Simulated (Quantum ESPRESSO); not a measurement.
Consider Li2HN (Imm2).

```cif
data_structure
_symmetry_space_group_name_H-M 'P 1'
_symmetry_Int_Tables_number 1
_cell_length_a 3.6686
_cell_length_b 3.6686
_cell_length_c 3.6686
_cell_angle_alpha 122.192
_cell_angle_beta 84.880
_cell_angle_gamma 123.814
_cell_volume 33.17
loop_
_atom_site_label
_atom_site_type_symbol
_atom_site_fract_x
_atom_site_fract_y
_atom_site_fract_z
_atom_site_occupancy
N1 N 0.93844 0.93844 0.00000 1
Li2 Li 0.23816 0.52204 0.71613 1
Li3 Li 0.80591 0.52204 0.28387 1
H4 H 0.23749 0.23749 0.00000 1
```

Absorber: atom 1, with 1 H at 1.03 Å, 2 Li at 2.11 Å, 4 Li at 2.14 Å and 2 Li at 2.54 Å (9-fold, site symmetry mm2). Method: Quantum ESPRESSO XSpectra, PBEsol, full core hole (charged cell), 16-atom cell with 5.0 Å between holes, 5×5×5 k points, dipole transitions, Lorentzian half width 0.3 eV up to 4 eV, rising linearly to 2.5 eV at 25 eV (counted from xe0, 0.9 eV below the zero used here).

Question: What does the N K edge look like?

Main maxima up to 24 eV above the zero (height): 1.5 eV (1.71), 2.7 eV (1.06), 4.8 eV (1.84), 6.5 eV (1.76) and 16.7 eV (0.91). A K edge sees empty p states on the absorber. The total-energy difference plus the lowest empty eigenvalue puts the zero at 402.52 eV. One term is added: -7.82 eV, since the hole is spin-paired here and a spin-polarised one costs that much less in the free atom (computed apart). The photon energy is then 394.70 eV. The functional and the charged cell's background leave an error in such absolute values: in the free atom PBEsol prices this hole 1.8 eV below PBE (computed apart), and PBE is itself good to a few eV.

The N K spectrum (energy from the lowest empty level; intensity scaled to a mean of 1 over the first 20 eV; the points at xe0, where the cut of filled states can leave a spike, are interpolated; polarised curves are means over the symmetry-equivalent atoms):

```csv
E (eV),isotropic,ε ∥ x,ε ∥ y,ε ∥ z
-2.0,0.04,0.02,0.03,0.08
-1.0,0.07,0.04,0.04,0.15
0.0,0.20,0.07,0.06,0.48
1.0,0.94,0.23,0.14,2.45
2.0,1.21,0.44,0.60,2.60
3.0,1.03,0.61,1.20,1.28
4.0,1.34,1.16,1.08,1.79
5.0,1.80,1.34,1.86,2.21
6.0,1.62,1.22,1.86,1.79
7.0,1.68,1.84,1.59,1.61
8.0,1.25,1.83,1.05,0.86
9.0,0.90,1.20,0.75,0.75
10.0,0.69,0.82,0.61,0.64
11.0,0.59,0.64,0.56,0.56
12.0,0.58,0.56,0.58,0.59
13.0,0.60,0.55,0.62,0.64
14.0,0.72,0.65,0.76,0.75
15.0,0.86,0.78,0.88,0.92
16.0,0.90,0.84,0.82,1.05
17.0,0.91,0.85,0.76,1.11
18.0,0.86,0.75,0.72,1.09
19.0,0.76,0.62,0.66,1.00
20.0,0.69,0.55,0.60,0.90
21.0,0.64,0.53,0.57,0.81
22.0,0.61,0.53,0.57,0.74
23.0,0.60,0.53,0.57,0.69
24.0,0.58,0.53,0.57,0.64
25.0,0.55,0.51,0.55,0.60
26.0,0.52,0.49,0.53,0.55
27.0,0.50,0.48,0.50,0.51
28.0,0.47,0.47,0.48,0.47
29.0,0.46,0.47,0.46,0.44
30.0,0.45,0.48,0.45,0.42
31.0,0.45,0.48,0.45,0.41
32.0,0.45,0.47,0.45,0.41
```

The holes are only 5.0 Å apart, so the shape is probably not converged with cell size; no larger cell was run here. The structure is a computed Materials Project entry and may be a hypothetical form.

What the underlying runs cost (PBEsol, Li2HN, cutoff 50 Ry), on shared hosts:

| program | run | atoms | k-mesh | core hole | hardware | wall time |
| --- | --- | --- | --- | --- | --- | --- |
| Quantum ESPRESSO's pw.x | SCF | 4 | 11×11×11 | – | 4 MPI ranks of Intel Xeon 6975P-C (Granite Rapids) | 7.9 s |
| Quantum ESPRESSO's pw.x | SCF | 16 | 4×4×4 | FCH | 4 MPI ranks of Intel Xeon 6975P-C (Granite Rapids) | 15 s |
| Quantum ESPRESSO's xspectra.x | a stored spectrum broadened anew | 16 | 5×5×5 | FCH | 1 thread of Intel Xeon 6975P-C (Granite Rapids) | 5.3 s |

Each time is that of one step. Some steps read the files of earlier runs, which need not all be listed here.

[Banner, clock and machine lines of the logs are left out without a mark of their own.]

[Logs are printed without paths, hosts, clocks, repeated set-up lines and the standing remarks that a program may print on its own settings, such as how far it seeks lower states.]

[Hosts, paths, dates, database ids (printed as entryN), source tags and the programs' standing remarks are cut or masked in the printed files.]

[Lists of maxima count a maximum above −3 eV only where it reaches 4 % of the highest in the window and stands out from its surroundings by 2 % of it (1.5 % where it reaches 55 %); shoulders and weaker maxima are passed over, and of the rest the first, up to two pre-edge ones and the few strongest are named.]

[This study's Quantum ESPRESSO runs used version 7.5.]
